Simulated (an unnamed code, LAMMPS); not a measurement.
## Glassy CaAl2Si2O8 (91 atoms) in motion

How do the atoms of glassy CaAl2Si2O8 (91 atoms) move, and what local order do they keep?

Program: the unnamed code. Level of theory: Kohn-Sham DFT, PBE, PAW (set soft_2), plane waves. Results are calculated unless marked as measured.

**What experiment says.** A Ca0.25Al0.5Si0.5O2 glass plate was measured by high-energy x-ray diffraction at 20 K and the Si-O distance was fitted in the PDF (“Polyhedral units and network connectivity in calcium aluminosilicate glasses from high-energy x-ray diffraction”, 2000, arxiv:cond-mat/0007490): nearest Si–O distance 1.6 Å; number of O about Si 3.85; nearest Al–O distance 1.75 Å; number of O about Al 4; nearest Ca–O distance 2.36 Å (by high-energy XRD, Gaussian fit to PDF); number of O about Ca 5.2 (by high-energy XRD, Gaussian fit to PDF).

**1. Starting point**

The cell holds 91 atoms: 14 Al, 7 Ca, 56 O and 14 Si. Cell: a = 10.609 Å, b = 10.609 Å, c = 10.609 Å, α = 90.0°, β = 90.0°, γ = 90.0°. 91 atoms (14 Al, 7 Ca, 56 O, 14 Si) placed at random at 2.71 g/cm³, melted at 4500 K for 20 ps at fixed volume with the Morse and Coulomb pair potential with partial charges (Pedone, Malavasi, Menziani, Cormack and Segre, J. Phys. Chem. B 110, 11780 (2006)). Quenched from 4500 K to 300 K at 10 K/ps and fixed volume, held 5 ps.

What the set-up can't give: The quench rate of 10 K/ps far exceeds what a furnace or splat quench reaches, so expect more defects and frozen-in strain than in a real sample. The network of bonds at the start is that of the classical potential that made the cell. Sampling is at Γ alone, for a cell whose shortest periodic width is 11 Å.

**2. The classical run that made the cell**

A classical potential supplies the starting structure, since it reaches far longer times than DFT.

This step: classical MD, Morse and Coulomb pair potential with partial charges (Pedone, Malavasi, Menziani, Cormack and Segre, J. Phys. Chem. B 110, 11780 (2006)) (LAMMPS 22 Jul 2025 - Update 4).

Input file in.lmp:

```
# melt-quench of Al14Ca7O56Si14
units metal
atom_style charge
boundary p p p
region box block 0 10.6093 0 10.6093 0 10.6093
create_box 4 box
mass 1 26.9815   # Al
mass 2 40.0780   # Ca
mass 3 15.9990   # O
mass 4 28.0850   # Si
create_atoms 1 random 14 885975 NULL overlap 1.5 maxtry 2000
create_atoms 2 random 7 885982 NULL overlap 1.5 maxtry 2000
create_atoms 3 random 56 885989 NULL overlap 1.5 maxtry 2000
create_atoms 4 random 14 885996 NULL overlap 1.5 maxtry 2000
pair_style hybrid/overlay pedone 5.5 coul/long 8.0
pair_coeff * * coul/long
pair_coeff 1 3 pedone 0.361581 1.900442 2.164818 0.9   # Al-O
pair_coeff 2 3 pedone 0.030211 2.241334 2.923245 5   # Ca-O
pair_coeff 3 3 pedone 0.042395 1.379316 3.618701 22   # O-O
pair_coeff 3 4 pedone 0.340554 2.006700 2.100000 1   # Si-O
set type 1 charge 1.8
set type 2 charge 1.2
set type 3 charge -1.2
set type 4 charge 2.4
kspace_style pppm 1.0e-4
neigh_modify delay 0 every 1 check yes
thermo_style custom step time temp pe press density
thermo_modify norm yes
timestep 0.002
thermo 100
min_style cg
minimize 1e-4 1e-4 200 2000
reset_timestep 0
velocity all create 4500 885976 mom yes dist gaussian
# [... 11 lines left out ...]
fix md all nvt temp 4500 300 0.2
run 210000 post no
unfix md
thermo 1250
fix md all nvt temp 300 300 0.2
run 2500 post no
unfix md
write_dump all custom glass.dump id type xs ys zs modify sort id
```

Run with:

```console
lmp -in in.lmp -log none -nocite
```

Numbers of over 12 decimals in the logs are rounded to 6 here.

Output:

```text
LAMMPS (22 Jul 2025 - Update 4)
Created orthogonal box = (0 0 0) to (10.6093 10.6093 10.6093)
Created 14 atoms
Created 7 atoms
Created 56 atoms
Created 14 atoms
PPPM initialization ...
  G vector (1/distance) = 0.38490072
  grid = 12 12 12
  estimated relative force accuracy = 5.0116827e-05
   Step          Time           Temp          PotEng         Press         Density
         0   0              0             -0.57601283     728244.11      2.7080004
        84   0.168          0             -14.37855      -6481.9818      2.7080004
84 steps with 91 atoms
Minimization stats:
  Stopping criterion = energy tolerance
  Energy initial, next-to-last, final =
    -0.576012834314586  -14.3772448778265  -14.3785500823615
  Force two-norm initial, final = 299.84254 2.0189957
  Iterations, force evaluations = 84 109
   Step          Time           Temp          PotEng         Press         Density
         0   0              4500          -14.37855       40343.103      2.7080004
       500   1              1953.7875     -14.127816      31844.144      2.7080004
      1000   2              2416.8588     -14.175329      20355.058      2.7080004
1000 steps with 91 atoms
   Step          Time           Temp          PotEng         Press         Density
      1000   2              2416.8588     -14.175329      20355.058      2.7080004
      1666   3.332          4759.9702     -13.654702      50173.55       2.7080004
      3332   6.664          4193.3716     -13.742659      17638.146      2.7080004
      4998   9.996          4245.5053     -13.731135      27020.965      2.7080004
      6664   13.328         4625.9713     -13.748411      47784.188      2.7080004
      8330   16.66          4587.4851     -13.729788      58886.07       2.7080004
      9996   19.992         4077.5455     -13.736059      47391.721      2.7080004
[... 1 line left out ...]
10000 steps with 91 atoms
   Step          Time           Temp          PotEng         Press         Density
[... 12 lines left out ...]
210000 steps with 91 atoms
   Step          Time           Temp          PotEng         Press         Density
    221000   442            285.32007     -14.488594     -70.046739      2.7080004
    221250   442.5          362.25298     -14.486388     -17706.161      2.7080004
    222500   445            357.40038     -14.488881     -9285.7549      2.7080004
    223500   447            340.81178     -14.4909       -11646.566      2.7080004
2500 steps with 91 atoms
```

**3. Single point at the start**

A single point comes first, to see the forces before anything moves.

Input file input.yaml:

```yaml
crystal:
  lattice:
    - [10.6093, 0.0, 0.0]
    - [0.0, 10.6093, 0.0]
    - [0.0, 0.0, 10.6093]
  atoms:
    - { symbol: Al, position: [0.8551, 0.97511, 0.86452] }
    - { symbol: Al, position: [0.92946, 0.76534, 0.35913] }
    - { symbol: Al, position: [0.06229, 0.21441, 0.78602] }
    - { symbol: Al, position: [0.86052, 0.28995, 0.1355] }
    - { symbol: Al, position: [0.12728, 0.32407, 0.06604] }
    - { symbol: Al, position: [0.29843, 0.02504, 0.85049] }
    - { symbol: Al, position: [0.81215, 0.48107, 0.38252] }
    - { symbol: Al, position: [0.49354, 0.72802, 0.19837] }
    - { symbol: Al, position: [0.84468, 0.27991, 0.85457] }
    - { symbol: Al, position: [0.20973, 0.57549, 0.655] }
    - { symbol: Al, position: [0.89423, 0.71102, 0.83523] }
    - { symbol: Al, position: [0.92739, 0.46964, 0.64989] }
    - { symbol: Al, position: [0.56442, 0.92302, 0.88849] }
    - { symbol: Al, position: [0.19971, 0.15588, 0.49315] }
    - { symbol: Ca, position: [0.62465, 0.10257, 0.65682] }
    - { symbol: Ca, position: [0.86973, 0.57042, 0.08413] }
    - { symbol: Ca, position: [0.40579, 0.85879, 0.60575] }
    - { symbol: Ca, position: [0.70614, 0.78749, 0.64253] }
    - { symbol: Ca, position: [0.30018, 0.49412, 0.22372] }
    - { symbol: Ca, position: [0.08258, 0.92635, 0.64838] }
    - { symbol: Ca, position: [0.35246, 0.9963, 0.25555] }
    - { symbol: O, position: [0.29763, 0.31246, 0.11072] }
    - { symbol: O, position: [0.16829, 0.08581, 0.77124] }
    - { symbol: O, position: [0.07326, 0.51827, 0.56548] }
    - { symbol: O, position: [0.59436, 0.82046, 0.28399] }
    - { symbol: O, position: [0.2596, 0.01134, 0.5401] }
    - { symbol: O, position: [0.85978, 0.60758, 0.68851] }
    - { symbol: O, position: [0.18162, 0.62995, 0.38434] }
    - { symbol: O, position: [0.8243, 0.14362, 0.59324] }
    - { symbol: O, position: [0.93108, 0.75536, 0.1975] }
    - { symbol: O, position: [0.93639, 0.59318, 0.38345] }
    - { symbol: O, position: [0.54731, 0.76165, 0.85351] }
    - { symbol: O, position: [0.56311, 0.64608, 0.06151] }
    - { symbol: O, position: [0.26357, 0.86559, 0.89221] }
    - { symbol: O, position: [0.31677, 0.26651, 0.51825] }
    - { symbol: O, position: [0.132, 0.85867, 0.09359] }
    - { symbol: O, position: [0.97694, 0.99394, 0.21076] }
    - { symbol: O, position: [0.12803, 0.29674, 0.91067] }
    - { symbol: O, position: [0.94372, 0.34015, 0.73951] }
    - { symbol: O, position: [0.25646, 0.64562, 0.01867] }
    - { symbol: O, position: [0.79614, 0.8408, 0.41371] }
    - { symbol: O, position: [0.10742, 0.40003, 0.34425] }
    - { symbol: O, position: [0.10181, 0.48424, 0.06748] }
    - { symbol: O, position: [0.70415, 0.9609, 0.80023] }
    - { symbol: O, position: [0.52973, 0.68079, 0.55092] }
    - { symbol: O, position: [0.45704, 0.00632, 0.79061] }
    - { symbol: O, position: [0.38486, 0.82647, 0.10995] }
    - { symbol: O, position: [0.47184, 0.28179, 0.94855] }
    - { symbol: O, position: [0.6101, 0.97901, 0.03579] }
    - { symbol: O, position: [0.91552, 0.85062, 0.76469] }
    - { symbol: O, position: [0.926, 0.17891, 0.37291] }
    - { symbol: O, position: [0.32488, 0.48422, 0.6243] }
    - { symbol: O, position: [0.6686, 0.03162, 0.28374] }
    - { symbol: O, position: [0.59707, 0.94269, 0.50811] }
    - { symbol: O, position: [0.57142, 0.49646, 0.86236] }
    - { symbol: O, position: [0.86135, 0.37428, 0.50588] }
    - { symbol: O, position: [0.48303, 0.31226, 0.70569] }
    - { symbol: O, position: [0.21202, 0.73044, 0.59377] }
    - { symbol: O, position: [0.75274, 0.17075, 0.10772] }
    - { symbol: O, position: [0.31777, 0.09266, 0.99651] }
    - { symbol: O, position: [0.89728, 0.90475, 0.00203] }
    - { symbol: O, position: [0.68813, 0.2744, 0.81654] }
    - { symbol: O, position: [0.06133, 0.83709, 0.42591] }
    - { symbol: O, position: [0.14909, 0.56381, 0.80424] }
    - { symbol: O, position: [0.31625, 0.82627, 0.37957] }
    - { symbol: O, position: [0.50408, 0.43211, 0.48297] }
    - { symbol: O, position: [0.49554, 0.14923, 0.15178] }
    - { symbol: O, position: [0.4619, 0.60624, 0.31964] }
    - { symbol: O, position: [0.82938, 0.40986, 0.24038] }
    - { symbol: O, position: [0.75872, 0.65475, 0.90738] }
    - { symbol: O, position: [0.05576, 0.19627, 0.56386] }
    - { symbol: O, position: [0.01105, 0.66853, 0.94747] }
    - { symbol: O, position: [0.91407, 0.13137, 0.8583] }
    - { symbol: O, position: [0.15415, 0.12265, 0.33103] }
    - { symbol: O, position: [0.68849, 0.56641, 0.40766] }
    - { symbol: O, position: [0.8685, 0.37087, 0.98871] }
    - { symbol: O, position: [0.0246, 0.22501, 0.1427] }
    - { symbol: Si, position: [0.02234, 0.13034, 0.26642] }
    [... 7 atom lines left out ...]
    - { symbol: Si, position: [0.26272, 0.80156, 0.0254] }
    - { symbol: Si, position: [0.91492, 0.21659, 0.51854] }
    - { symbol: Si, position: [0.20261, 0.772, 0.44604] }
    - { symbol: Si, position: [0.40918, 0.36403, 0.57853] }
    - { symbol: Si, position: [0.55419, 0.34606, 0.83907] }
    - { symbol: Si, position: [0.54539, 0.5776, 0.44217] }
kpoints:
  mp_grid: { grid: [1, 1, 1] }
hamiltonian:
  xc: pbe
scf:
  occupations: { method: fermi_dirac, width: 0.05 }
output:
  forces: true
  stress: true
```

Run with:

```console
dft run input.yaml --threads 4 --pin off --max-ram 8192MiB --backend cpu --events-out ev --progress --plain --runs-dir out
```

Output:

```text
Engine: dft, aarch64-unknown-linux-gnu
Pseudopotentials: kind: paw
Pseudopotential: Al, paw, valence charge 3, recommended cutoff 420 eV (normal), Al.paw
Pseudopotential: Ca, paw, valence charge 10, recommended cutoff 420 eV (normal), Ca.paw
Pseudopotential: O, paw, valence charge 6, recommended cutoff 420 eV (normal), O.paw
Pseudopotential: Si, paw, valence charge 4, recommended cutoff 420 eV (normal), Si.paw
[... 5 lines on functional and potentials left out ...]
Crystal: 91 atoms, lattice volume = 1194.154 Å³
Basis set: ecut = 420 eV, 23439 PW (Γ), exchange–correlation on 144×144×144 points (8 copies of the dense FFT grid, shifted against one another)
Bands: 343, of which v1, the nominal top of the filled ones, is band 252 counted from 1 (251 counted from 0)
Symmetry: 1 space group operations
Space group: P1 (ITA 1), of the structure as read, at distance tolerance 1.1e-4 Å
k-points: 1
[... 9 lines on functional and potentials left out ...]
Initial density: superposition of atomic densities (neutral atoms: chi_scale 0, normalization atom), corrected by the library's trained network
Initial wavefunctions: pseudopotential atomic-orbital guess
Functional: x = pbe(κ = 0.804, μ = 0.219515), c = pbe(β = 0.066725)
SCF iter   1: F=—  HF=-61034.871018 eV  |F-HF|=—  |Δ(HF+E_count)|=         —  Δρ=2.11e-3  dr2=7.10e-2  ethr=1.77e-3  ⟨swp⟩=7.0  Hψ=1663  notcnv=0  defer=68
preconditioner: auto → Resta (q_TF=auto, 2.363 Å⁻¹)  ε∞=3.3  [insulator: Δε(μ)=3.331 eV  Ē_g=15.649 eV  σ=0.050 eV  W_gap=1.00  n_scr=250 (ndim 8)  ℏωp=23.8 eV  f_vac=0.114  D(μ)=0.00/eV (n_scr^D=0)  ε∞_Penn≈3.3]
SCF iter   2: F=—  HF=-61034.874315 eV  |F-HF|=—  |Δ(HF+E_count)|=   3.30e-3  Δρ=1.18e-3  dr2=1.73e-2  ethr=1.41e-5  ⟨swp⟩=2.0  Hψ=640  notcnv=0  defer=74
SCF iter   3: F=—  HF=-61034.876412 eV  |F-HF|=—  |Δ(HF+E_count)|=   2.10e-3  Δρ=5.05e-4  dr2=4.91e-3  ethr=3.44e-6  ⟨swp⟩=2.0  Hψ=434  notcnv=0  defer=23
automatic band count: iteration 3 solves 292 bands in place of 343: the levels show a gap, and the empty bands left out lie too high to hold charge; the band table lists the bands solved (type scf.n_extra_bands for more)
SCF iter   4: F=—  HF=-61034.877095 eV  |F-HF|=—  |Δ(HF+E_count)|=   6.83e-4  Δρ=1.99e-4  dr2=5.45e-4  ethr=9.74e-7  ⟨swp⟩=3.0  Hψ=430  notcnv=0  defer=23
SCF iter   5: F=—  HF=-61034.877109 eV  |F-HF|=—  |Δ(HF+E_count)|=   1.41e-5  Δρ=1.05e-4  dr2=1.41e-4  ethr=1.08e-7  ⟨swp⟩=2.0  Hψ=434  notcnv=0  defer=23
SCF iter   6: F=—  HF=-61034.877110 eV  |F-HF|=—  |Δ(HF+E_count)|=   1.39e-6  Δρ=5.20e-5  dr2=3.20e-5  ethr=2.81e-8  ⟨swp⟩=3.0  Hψ=444  notcnv=0  defer=23
SCF iter   7: F=—  HF=-61034.878787 eV  |F-HF|=—  |Δ(HF+E_count)|=   1.68e-3  Δρ=1.50e-5  dr2=2.74e-6  ethr=6.35e-9  ⟨swp⟩=2.0  Hψ=528  notcnv=0  defer=32
SCF iter   8: F=—  HF=-61034.878788 eV  |F-HF|=—  |Δ(HF+E_count)|=   1.24e-6  Δρ=9.29e-6  dr2=9.56e-7  ethr=5.44e-10  ⟨swp⟩=2.0  Hψ=477  notcnv=0  defer=32
SCF iter   9: F=-61034.878788 eV  HF=-61034.878788 eV  |F-HF|=2.05e-8  |Δ(HF+E_count)|=   1.60e-7  Δρ=2.06e-6  dr2=5.55e-8  ethr=1.98e-11  ⟨swp⟩=3.0  Hψ=1227  notcnv=0
SCF 1 converged in 9 iterations: F = -61034.878788 eV  dr2 = 5.55e-8
  greatest PAW one-centre occupation: 0.995 electrons in one spin orbital (limit 2), on the Ca atom at site 14 (counted from 0), in its partial waves of l = 0
SCF converged after 9 iterations
Free energy (F): -61034.878788 eV
Harris-Foulkes:  -61034.878788 eV  (|F-HF|=2.05e-8)
Internal energy: -61034.878788 eV  (E = F + TS)
E sigma→0 (E₀):  -61034.878788 eV
Fermi energy:    6.474898 eV
--- Per-component energies (eV) ---
  E_band       = -2388.424703
  E_kinetic    = 12951.585339
  E_local      = -33297.941934  (includes V_loc(G=0)·N_el)
  E_nonlocal   = 3623.028765
  E_hartree    = 12276.661976
  E_xc         = -6489.753738
  E_vxc        = -7619.497328  (∫ρ·V_xc dr)
  E_paw        = -28637.476917  (= ΣΔE_a)
  E_vpaw       = -2599.061850  (= ΣTr[D̂ρ^β])
  E_aug_tail   = 0.142454  (compensation charges beyond the density's cutoff)
  E_ewald      = -21461.124732
  E_smearing   = -0.000000  (= −TS)
  E_closure    = -0.000000  (closes the sum)
  Σ components = -61034.878788   (vs F -61034.878788, Δ=0.00e0)
--- Forces (eV/Å), atoms counted from 1 ---
  atom   1  Al     0.17195240     0.53121294    -0.20931070
  atom   2  Al    -0.30714884    -0.15627023     0.56288117
  atom   3  Al     0.77559703    -0.66893907     0.65980885
  atom   4  Al    -1.04551218     0.36868406    -0.93456757
  atom   5  Al     1.51089051    -0.49840014    -1.47398496
  atom   6  Al    -0.04725976    -0.01052213    -0.07366132
  atom   7  Al     1.40851609    -2.45067251    -0.13205492
  atom   8  Al     1.35730381    -0.60267243    -0.31451759
  atom   9  Al    -1.15032932     0.54490430     1.50238985
  atom  10  Al    -2.39715753     0.92862329     0.66585004
  atom  11  Al     0.58213381    -2.96346062    -0.32929187
  atom  12  Al     0.29557988     0.45626118    -2.02690908
  atom  13  Al     0.76256989     0.33577933     0.10373448
  atom  14  Al     0.71436798    -0.54135641    -0.32389782
[...]
atom  90  Si     0.55744672     0.00666640    -0.74203617
  atom  91  Si    -0.98523160    -0.05839568     1.81201125
  max |Σ_I F_I| component: 1.32e-4 eV/Å
--- Stress (GPa, compression-positive) ---
        7.300926       0.886631      -1.978008
        0.886628       5.701445       0.083309
       -1.978016       0.083311       6.508031
  P = ⅓ Tr σ = 6.5035 GPa (65.035 kbar)
```

It took 12 s on 4 threads of Arm Neoverse V1, shared host; peak memory 1.4 GiB.

The column dr2 measures how far the density is from self-consistency, as an energy; F and HF (Harris–Foulkes) agree once it is small.

The run gave:

* free energy: -61034.8788 eV
* free energy per atom: -670.7130 eV/atom
* SCF cycles: 9
* pressure: 6.503 GPa
* r.m.s. force component: 1.212 eV/Å
* longest force: 6.778 eV/Å
* Fermi energy: 6.475 eV

The r.m.s. force component of 1.2 eV/Å and the pressure of 6.5 GPa set the starting point.

Neighbours are counted within 2.19 Å (O-Al), 2.12 Å (O-Si), 2.93 Å (O-Ca).

Length of the force by element and coordination:

```csv
element,coordination,atoms,mean length of the force (eV/Å),spread,least,most
Al,all,14,1.58,0.876,0.0881,3.04
Ca,all,7,0.798,0.289,0.285,1.18
Ca,4,1,0.906,0,0.906,0.906
Ca,5,1,0.507,0,0.507,0.507
Ca,6,4,0.785,0.329,0.285,1.18
Ca,7,1,1.04,0,1.04,1.04
O,all,56,1.84,1.07,0.664,6.78
O,2,22,2.12,1.34,0.785,6.78
O,3,28,1.63,0.821,0.664,3.98
O,4,6,1.78,0.728,0.917,2.73
Si,all,14,2.35,1.18,0.928,5.38
```

[end of part 1 of 4]

[Logs are printed without paths, hosts, clocks, repeated set-up lines and the standing remarks that a program may print on its own settings, such as how far it seeks lower states.]

[Hosts, paths, dates, database ids (printed as entryN), source tags and the programs' standing remarks are cut or masked in the printed files.]
